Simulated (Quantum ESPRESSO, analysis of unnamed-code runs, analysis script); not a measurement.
Computed results, one entry a study.

## Al2O3 (R-3c):V_O, transition levels from a 80-atom cell (Quantum ESPRESSO)

The cell holds 79 atoms: 32 Al and 47 O. Cell: a = 10.256 Å, b = 10.256 Å, c = 10.256 Å, α = 55.4°, β = 55.4°, γ = 55.4°. It derives from Al2O3 (space group R-3c). Nearest the centre at fractional (0.625, 0.278, 0.472): Al2 at 2.13 Å, Al41 at 2.14 Å, Al53 at 2.15 Å, Al52 at 2.15 Å, O16 at 2.42 Å, O79 at 2.42 Å, O18 at 2.56 Å, O57 at 2.56 Å. The cell carries charge +2.

| Property | Result |
| --- | --- |
| method | Quantum ESPRESSO plane-wave DFT, PBEsol, GBRV 1.5 PBEsol potentials; relaxation of all atoms of a defect supercell at fixed charge in a uniform background (and 2 further levels or steps) |
| program | Quantum ESPRESSO 7.5 and analysis script |
| settings of one run | k points one point (1/4, 1/4, 1/4), cutoff 544.228 eV, 192 bands, potential files Al: al_pbesol_v1.uspp.F.UPF, O: o_pbesol_v1.2.uspp.F.UPF, valence Al: 3.0, O: 6.0 e, potential kinds Al: us, O: us, strain -0.0035 linear, eps taken at zero strain, pp set GBRV 1.5 PBEsol, ecut scale 0.9, cell from relaxed with Quantum ESPRESSO at this level in an earlier run |
| cost | 3 runs, 12 min in all on 4 MPI ranks of Arm Neoverse V1, shared host (the runs of this entry) |
| notes | The cell carries charge +2 in a uniform background. Keep in mind: one k-point off the zone centre stands for the whole zone; PBEsol makes the gap too small and tends to spread out bound carriers. |
| gap of the host | 6.12 eV |
| level (plus 2/plus 1) | 2.33 eV above the valence top |
| level (plus 1/0) | 2.74 eV above the valence top |
| formation energy at charge plus 2, Fermi level at the valence top, the exchanged atoms from their elements | 1.74 eV |
| formation energy at charge plus 1, Fermi level at the valence top, the exchanged atoms from their elements | 4.07 eV |
| formation energy at charge 0, Fermi level at the valence top, the exchanged atoms from their elements | 6.81 eV |

With Quantum ESPRESSO, V_O has (+2/+1) at 2.33 and (+1/0) at 2.74 eV above the valence top, in a gap of 6.12 eV (charges 0 to +2 were run). The largest correction, 0.509 eV at charge +2, is 0.912 eV from the point charge and -0.403 eV from the shift.

[Hosts, paths, dates, database ids (printed as entryN), source tags and the programs' standing remarks are cut or masked in the printed files.]
